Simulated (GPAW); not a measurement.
# O K-edge XANES of IrO3 (Pm-3m), part 2 of 2

What does one-electron theory with a core hole give for the O K edge of IrO3 (Pm-3m)?

GPAW 26.7.0; X-ray absorption from dipole matrix elements to empty bands, plane-wave PAW LDA.

So far. Step 2 (The field without a hole): The mesh shows no gap, so the system is treated as a metal and the core electron is put at the Fermi level (neutral cell). Step 3 (Spectrum without a core hole, O atom 2): Main maxima below 24 eV (height): 0.4 eV (4.42), 2.8 eV (0.64), 5.7 eV (0.98) and 14.0 eV (1.82). A K edge sees empty p states; the first features are O p mixed into the empty d states of the Ir neighbours, and the broad ones above probably into the cations' higher empty bands.

**5. Spectrum with XCH, O atom 2**

The holes are 6.6 Å apart. In GPAW the data set carries the hole's charge, so charge=0 means a charged cell and charge=-1 a neutral one. The excited electron is kept in the cell, where it fills the lowest empty states and screens the hole. After the field has converged, empty bands are computed with the density fixed and the dipole matrix elements are summed.

Contents of xas.py:

```python
import numpy as np
from ase import Atoms
from ase.parallel import parprint, paropen
from gpaw import GPAW, PW, FermiDirac, Mixer, MixerDif, setup_paths
from gpaw.test import gen
setup_paths.insert(0, '.')
gen('O', name='fch1s', xcname='LDA', corehole=(1, 0, 1), write_xml=True)
from gpaw.mpi import world
world.barrier()

atoms = Atoms('Ir4O12',
    cell=[[3.790923, 3.790923, 3.790923],
     [-3.790923, 3.790923, -3.790923],
     [-3.790923, 3.790923, 3.790923]],
    scaled_positions=[[0.5, 0, 0],
     [0, 0.5, 0],
     [0.5, 0.5, 0.5],
     [0, 0, 0.5],
     [0.25, 0.75, 0],
     [0.75, 0.25, 0],
     [0.25, 0.25, 0.5],
     [0.75, 0.75, 0.5],
     [0.25, 0, 0.25],
     [0.75, 0.5, 0.25],
     [0.25, 0.5, 0.75],
     [0.75, 0, 0.75],
     [0.5, 0.25, 0.75],
     [0, 0.75, 0.75],
     [0.5, 0.75, 0.25],
     [0, 0.25, 0.25]],
    pbc=True)
atoms.calc = calc = GPAW(legacy_gpaw=True, mode=PW(500), xc='LDA', setups={4: 'fch1s'},
    kpts={'size': (4, 4, 4), 'gamma': True}, occupations=FermiDirac(0.1),
    charge=-1, mixer=Mixer(0.1, 5, 50), maxiter=150,
    convergence={'density': 0.0001}, txt='scf.txt')
energy = atoms.get_potential_energy() + calc.get_reference_energy()
ef = calc.get_fermi_level()
out = dict(energy=energy, fermi=ef, forces=atoms.get_forces().tolist())
parprint(f'all-electron energy {energy:.4f} eV, Fermi level {ef:.4f} eV')
ev = np.array([[calc.get_eigenvalues(k, s) for k in range(len(calc.get_ibz_k_points()))] for s in range(calc.get_number_of_spins())])
out['homo'], out['lumo'], out['counts'] = ev[ev < ef].max(), ev[ev > ef].min(), sorted(set((ev < ef).sum((0, 2)).tolist()))
out['filled'] = (ev[:, 0] < ef).sum(1).tolist()

from ase.units import Ha
from gpaw.xas import dipole_matrix_elements
nb = int(calc.get_number_of_electrons() / 2) + 152
top, nb = nb, nb + 8 + nb // 12
nscf = calc.fixed_density(kpts={'size': (5, 5, 5), 'gamma': True}, nbands=nb,
    convergence={'bands': top, 'eigenstates': 1e-5}, maxiter=60, txt='nscf.txt')
cell = atoms.cell.array
ops = [cell.T @ U.T @ np.linalg.inv(cell.T) for U in nscf.wfs.kd.symmetry.op_scc]
E = np.arange(-6, 34, 0.1)
fwhm = np.interp(E, [4, 25], [0.9, 3.5])
Y, X, zero, highest = 0, 0, 1e9, 1e9
for spin in range(nscf.get_number_of_spins()):
    wfs = nscf.wfs
    A = dipole_matrix_elements(wfs.setups[4])
    eps = np.zeros((wfs.kd.nibzkpts, nb))
    d = np.zeros((3, A.shape[1], wfs.kd.nibzkpts, nb), complex)
    for kpt in wfs.kpt_u:
        if kpt.s == spin and 4 in kpt.P_ani:
            eps[kpt.k] = kpt.eps_n * Ha
            d[:, :, kpt.k] = (kpt.weight * wfs.nspins / 2) ** 0.5 * np.inner(A, kpt.P_ani[4])
    world.sum(eps)
    world.sum(d)
    T = np.einsum('amkn,bmkn->abkn', d, d.conj()).real
    T = sum(np.einsum('ai,ijkn,bj->abkn', R, T, R) for R in ops) / len(ops)
    empty = eps > ef
    zero, highest = min(zero, eps[empty].min()), min(highest, eps[:, top - 1].min())
    lines = [(eps, T, empty)] if spin == 0 else lines + [(eps, T, empty)]
for eps, T, empty in lines:
    f = np.einsum('aakn->akn', T).reshape(3, -1)
    x = eps.ravel() - zero
    w = np.interp(x, E, fwhm) / 2.35482
    g = np.exp(-0.5 * ((E[:, None] - x) / w) ** 2) / (w * (2 * np.pi) ** 0.5)
    Y = Y + (f * empty.ravel()) @ g.T
    X = X + (f * ~empty.ravel()) @ g.T
out.update(E=E.round(2).tolist(), xas=Y.tolist(), xes=X.tolist(), zero=zero, valid=highest - zero, nk=len(eps), nb=nb)
for i in range(0, len(E), 10):
    parprint(f'{E[i]:7.2f}', *(f'{v:10.3e}' for v in Y[:, i]))
import json
with paropen('out.json', 'w') as f:
    json.dump(out, f)
```

Launch:

```console
> OMP_NUM_THREADS=1 mpirun -n 4 gpaw python xas.py
```

Numbers of over 12 decimals in the logs are rounded to 6 here.

The program printed:

```text
Input parameters:
  charge: -1
  convergence: {density: 0.0001}
  kpts: {gamma: True,
         size: (4, 4, 4)}
  maxiter: 150
  mixer: {backend: pulay,
          beta: 0.1,
          method: separate,
          nmaxold: 5,
          weight: 50}
  mode: {ecut: 500.0,
         name: pw}
  occupations: {fixmagmom: False,
                name: fermi-dirac,
                width: 0.1}
  setups: {4: fch1s}

Initialize ...

[... PAW data sets ...]

Reference energy: -1960633.181941  # eV

Spin-paired calculation

[... convergence settings ...]
Symmetries present (total): 4
  [... symmetry matrices ...]

64 k-points: 4 x 4 x 4 Monkhorst-Pack grid + [1/8,1/8,1/8]
18 k-points in the irreducible part of the Brillouin zone
       k-points in crystal coordinates                weights
   0:     0.00000000    0.00000000    0.00000000          1/64
   1:     0.00000000    0.00000000    0.25000000          2/64
   2:     0.00000000    0.00000000    0.50000000          1/64
   3:     0.25000000   -0.25000000    0.00000000          2/64
   4:     0.25000000   -0.25000000    0.25000000          4/64
   5:     0.25000000   -0.25000000    0.50000000          2/64
   6:     0.25000000    0.00000000    0.25000000          8/64
   7:     0.25000000    0.00000000    0.50000000          8/64
   8:     0.25000000    0.25000000   -0.25000000          2/64
   9:     0.25000000    0.25000000    0.25000000          2/64
          ...
  17:     0.50000000    0.50000000    0.50000000          1/64

Wave functions: Plane wave expansion
  Cutoff energy: 500.000 eV
  Number of coefficients (min, max): 5473, 5594
  Pulay-stress correction: 0.000000 eV/Ang^3 (de/decut=0.000000)
  Using FFTW library
  Wavefunction extrapolation:
    Improved wavefunction reuse through dual PAW basis

Occupation numbers: Fermi-Dirac:
  width: 0.1000  # eV

Eigensolver
   Davidson(niter=2)

Densities:
  Coarse grid: 35*35*35 grid
  Fine grid: 70*70*70 grid
  Total Charge: 0.000000

Density mixing:
  Method: separate
  Backend: pulay
  Linear mixing parameter: 0.1
  old densities: 5
  Width of damping distribution: 1.1
  Damping of long wavelength oscillations: 50

[... Hamiltonian set-up ...]
Number of atoms: 16
Number of atomic orbitals: 96
Number of bands in calculation: 84
Number of valence electrons: 133
Bands to converge: occupied

... initialized

Initializing position-dependent things.

Density initialized from atomic densities
Creating initial wave functions:
  84 bands from LCAO basis set

                       O

                   O
                    O
              O    Ir  O

                 O         O
         O      Ir O O   Ir

                O
                 O
                Ir

Atomic positions and initial magnetic moments

Positions:
   0 Ir     1.895461    1.895461    1.895461    ( 0.0000,  0.0000,  0.0000)
   1 Ir    -1.895461    1.895461   -1.895461    ( 0.0000,  0.0000,  0.0000)
   2 Ir    -1.895461    5.686384    1.895461    ( 0.0000,  0.0000,  0.0000)
   3 Ir    -1.895461    1.895461    1.895461    ( 0.0000,  0.0000,  0.0000)
   4 O     -1.895461    3.790923   -1.895461    ( 0.0000,  0.0000,  0.0000)
   5 O      1.895462    3.790923    1.895462    ( 0.0000,  0.0000,  0.0000)
   6 O     -1.895461    3.790923    1.895461    ( 0.0000,  0.0000,  0.0000)
[...]
13 O     -5.686384    5.686384   -0.000000    ( 0.0000,  0.0000,  0.0000)
  14 O     -1.895461    5.686384    0.000000    ( 0.0000,  0.0000,  0.0000)
  15 O     -1.895461    1.895461    0.000000    ( 0.0000,  0.0000,  0.0000)

Unit cell:
           periodic     x           y           z      points  spacing
  1. axis:    yes    3.790923    3.790923    3.790923    35     0.1532
  2. axis:    yes   -3.790923    3.790923   -3.790923    35     0.1532
  3. axis:    yes   -3.790923    3.790923    3.790923    35     0.1532

  Lengths:   6.566071   6.566071   6.566071
  Angles:   70.528779  70.528779 109.471221

Effective grid spacing dv^(1/3) = 0.1719

iter:   1  -163.339361
iter:   2  -147.633913   -0.70  -1.00
iter:   3  -140.734825   -1.14  -1.15
iter:   4  -135.747758   -1.18  -1.29
iter:   5  -134.977253   -1.93  -1.51
iter:   6  -134.579836   -2.04  -1.58
iter:   7  -134.500215   -2.69  -1.76
iter:   8  -134.407373   -2.93  -1.88
iter:   9  -134.408337   -3.47  -2.32
iter:  10  -134.409751c  -4.28  -2.76
iter:  11  -134.406819c  -4.76  -2.84
iter:  12  -134.405585c  -4.51  -2.94
iter:  13  -134.404639c  -4.45  -3.18
iter:  14  -134.404772c  -5.27  -3.56
iter:  15  -134.404807c  -5.52  -3.57
iter:  16  -134.404540c  -6.45  -3.83
iter:  17  -134.404738c  -6.93  -4.00c
iter:  18  -134.404627c  -6.78  -4.07c
iter:  19  -134.404653c  -7.13  -4.47c
iter:  20  -134.404636c  -8.00c -4.65c

Converged after 20 iterations.

Dipole moment: (-0.281992, 0.000000, -0.281992) |e|*Ang

Energy contributions relative to reference atoms: (reference = -1960633.181941)

Kinetic:         +3.807383
Potential:      -14.803480
External:        +0.000000
XC:            -121.258325
Entropy (-ST):   -0.519068
Local:           -1.890681
SIC:             +0.000000
--------------------------
Free energy:   -134.664170
Extrapolated:  -134.404636

Showing only first 2 kpts
 Kpt  Band  Eigenvalues  Occupancy
  0    64      3.42771    1.68635
  0    65      3.73367    0.40279
  0    66      3.73368    0.40277
  0    67      3.95989    0.05117

  1    64      3.63177    0.82258
  1    65      3.67993    0.60300
  1    66      3.68177    0.59527
[...]
Fermi level: 3.59591

No gap
No difference between direct/indirect transitions

Forces in eV/Ang:
  0 Ir    0.00000    4.70858    0.00000
  1 Ir    0.00000   -4.70858    0.00000
  2 Ir   -0.00000    0.00000   -0.00000
  3 Ir   -0.00000    0.00000   -0.00000
  4 O     0.00023    0.00000    0.00023
  5 O    -0.00007    0.00000   -0.00007
  6 O     0.00010    0.00000   -0.00008
[...]
13 O     0.00012    0.33495    0.20036
 14 O    -0.00012   -0.33511   -0.20036
 15 O    -0.00012    0.33511   -0.20036
Scalar-relativistic atomic LDA calculation for O (Oxygen, Z=8)
Core hole in 1s state (1s occupation: 1.0)
300 radial gridpoints.
|------------------------------------------------|
|------------------------------------------------|
[... the atom generator's iteration count ...]

Energy contributions:
-------------------------
Kinetic:      +54.046737
XC:            -5.876031
Potential:   -102.458324
-------------------------
Total:        -54.287618

state      eigenvalue         ekin         rmax
-----------------------------------------------
1s^1.0 :   -21.731873    30.611423        0.127
2s^2.0 :    -1.594915     4.066245        0.801
2p^4.0 :    -1.067100     3.825706        0.682
-----------------------------------------------
(units: Bohr and Hartree)

Generating PAW setup
Kinetic energy of the core from tauc = 30.636371
Cutoffs:
rc(s)=1.300
rc(p)=1.130
rc(d)=1.170
rc(vbar)=1.300
rc(comp)=1.260
rc(nct)=1.300

Kinetic energy of the core states: 30.611423
Charge: 1.0
Core electrons: 1.0
Valence electrons: 6.0
Pseudo-core charge: 0.000198
Shape function alpha=6.299
Pseudo-electron charge 5.280306
state    eigenvalue         norm
--------------------------------
2s(2) :    -1.594915     1.065643
*s    :    -0.594915
2p(4) :    -1.067100     0.787205
*p    :    -0.067100
*d    :     0.000000
--------------------------------

Diagonalizing with gridspacing h=0.050

state   all-electron     PAW
-------------------------------
2s:      -1.594915    -1.596334
2p:      -1.067100    -1.073375
*d:                   -0.060686
*f:                   -0.013559
-------------------------------
all-electron energy -1960767.5866 eV, Fermi level 3.5959 eV
[...]
31.00  2.304e-05  2.688e-05  2.304e-05
  32.00  3.501e-05  3.071e-05  3.501e-05
  33.00  5.132e-05  3.298e-05  5.132e-05
```

The job ended after 5.8 min (4 MPI ranks of Intel Xeon Platinum 8559C (Emerald Rapids), shared host; peak memory 0.63 GiB).

The O K spectrum, O atom 2, excited-electron core hole (neutral cell) (energy from the lowest empty level; intensity scaled to a mean of 1 over the first 20 eV):

```tsv
E (eV)	intensity
-2.00	0.00
-1.25	0.00
-0.50	0.23
0.25	1.04
1.00	0.87
1.75	0.88
2.50	0.96
3.25	0.78
4.00	0.75
4.75	0.95
5.50	1.08
6.25	0.96
7.00	0.57
7.75	0.63
8.50	0.75
9.25	0.59
10.00	0.87
10.75	1.31
11.50	1.53
12.25	1.86
13.00	2.16
13.75	1.96
14.50	1.50
15.25	1.20
16.00	0.97
16.75	0.71
17.50	0.50
18.25	0.44
19.00	0.49
19.75	0.60
20.50	0.70
21.25	0.79
22.00	0.86
22.75	0.95
23.50	1.02
24.25	1.02
25.00	0.92
25.75	0.74
26.50	0.55
27.25	0.41
28.00	0.32
28.75	0.28
29.50	0.29
30.25	0.34
31.00	0.42
31.75	0.54
```

Main maxima below 24 eV (height): 0.3 eV (1.05), 1.5 eV (0.92), 2.5 eV (0.96), 5.6 eV (1.08), 13.1 eV (2.16) and 23.9 eV (1.03). 

The total-energy difference is 533.05 eV. One term is added: -8.83 eV, since the hole is spin-paired here and a spin-polarised one costs that much less in the free atom (computed apart). The photon energy is then 524.22 eV. The functional leaves an error in such absolute values: in the free atom LDA prices this hole 4.1 eV below PBE (computed apart), and PBE is itself good to a few eV.

**6. What the core hole does**

Both curves are counted from their own zero, so only the shift of weight within the empty states shows.

```tsv
E (eV)	no hole	XCH
-2.0	0.00	0.00
-1.0	0.01	0.01
0.0	2.82	0.87
1.0	1.77	0.87
2.0	0.49	0.85
3.0	0.61	0.79
4.0	0.50	0.75
5.0	0.94	1.00
6.0	0.93	1.04
7.0	0.84	0.57
8.0	0.54	0.72
9.0	0.52	0.62
10.0	0.49	0.87
11.0	0.90	1.40
12.0	1.06	1.73
13.0	1.49	2.16
14.0	1.82	1.81
15.0	1.62	1.28
16.0	1.29	0.97
17.0	0.84	0.63
18.0	0.49	0.44
19.0	0.40	0.49
20.0	0.47	0.64
21.0	0.56	0.76
22.0	0.63	0.86
23.0	0.75	0.98
24.0	0.88	1.03
25.0	0.88	0.92
26.0	0.71	0.68
27.0	0.48	0.45
28.0	0.31	0.32
29.0	0.23	0.28
30.0	0.22	0.32
31.0	0.26	0.42
32.0	0.34	0.58
```

With each curve scaled to its own mean, the area from −2 to 6 eV with the hole is 5.8 against 7.9, and the centre of weight from −1 to 20 eV moves by +1.1 eV (first and strongest maxima below 20 eV: 0.4 eV (4.42), 5.7 eV (0.98) and 14.0 eV (1.82) without the hole, 0.3 eV (1.05), 5.6 eV (1.08) and 13.1 eV (2.16) with it): the near-edge weight falls against the higher-lying part.

**7. What came out**

| Quantity | Value |
| --- | --- |
| absorber and edge | O K, atom 2 of the ground-state input (counted from 1) |
| surroundings | 2 Ir at 1.90 Å (linear, site symmetry 4/mmm) |
| highest intensity below 16 eV | 13.1 eV above the zero, height 2.16 |
| photon energy of the zero, with the added terms | 524.2 eV (raw 533.1 eV; LDA puts this hole about 4 eV below PBE, itself good to a few eV) |

The O K edge of atom 2, with 2 Ir at 1.90 Å (linear, site symmetry 4/mmm), has its highest intensity of the first 16 eV at 13.1 eV above the zero, near 537 eV in photon energy (LDA puts this hole about 4 eV below PBE, itself good to a few eV), 2.2 times the mean level of the first 20 eV (Gaussian full width 0.9 eV up to 4 eV, rising linearly to 3.5 eV at 25 eV). With each curve scaled to its own mean, the area from −2 to 6 eV with the hole is 5.8 against 7.9, and the centre of weight from −1 to 20 eV moves by +1.1 eV (first and strongest maxima below 20 eV: 0.4 eV (4.42), 5.7 eV (0.98) and 14.0 eV (1.82) without the hole, 0.3 eV (1.05), 5.6 eV (1.08) and 13.1 eV (2.16) with it): the near-edge weight falls against the higher-lying part. 1 further run of this session is left out of this account as redundant. The primitive cell holds an odd number of electrons, so a spin-paired run has to come out metallic; that is right for a metal, but some such compounds are magnetic or distorted insulators. The mesh is coarse (0.23 Å⁻¹ between points), so small maxima may be mesh ripples. The structure is a computed Materials Project entry and may be a hypothetical form.

[Banner, clock and machine lines of the logs are left out without a mark of their own.]

[Logs are printed without paths, hosts, clocks, repeated set-up lines and the standing remarks that a program may print on its own settings, such as how far it seeks lower states.]

[Hosts, paths, dates, database ids (printed as entryN), source tags and the programs' standing remarks are cut or masked in the printed files.]

[Lists of maxima count a maximum above −3 eV only where it reaches 4 % of the highest in the window and stands out from its surroundings by 2 % of it (1.5 % where it reaches 55 %); shoulders and weaker maxima are passed over, and of the rest the first, up to two pre-edge ones and the few strongest are named.]
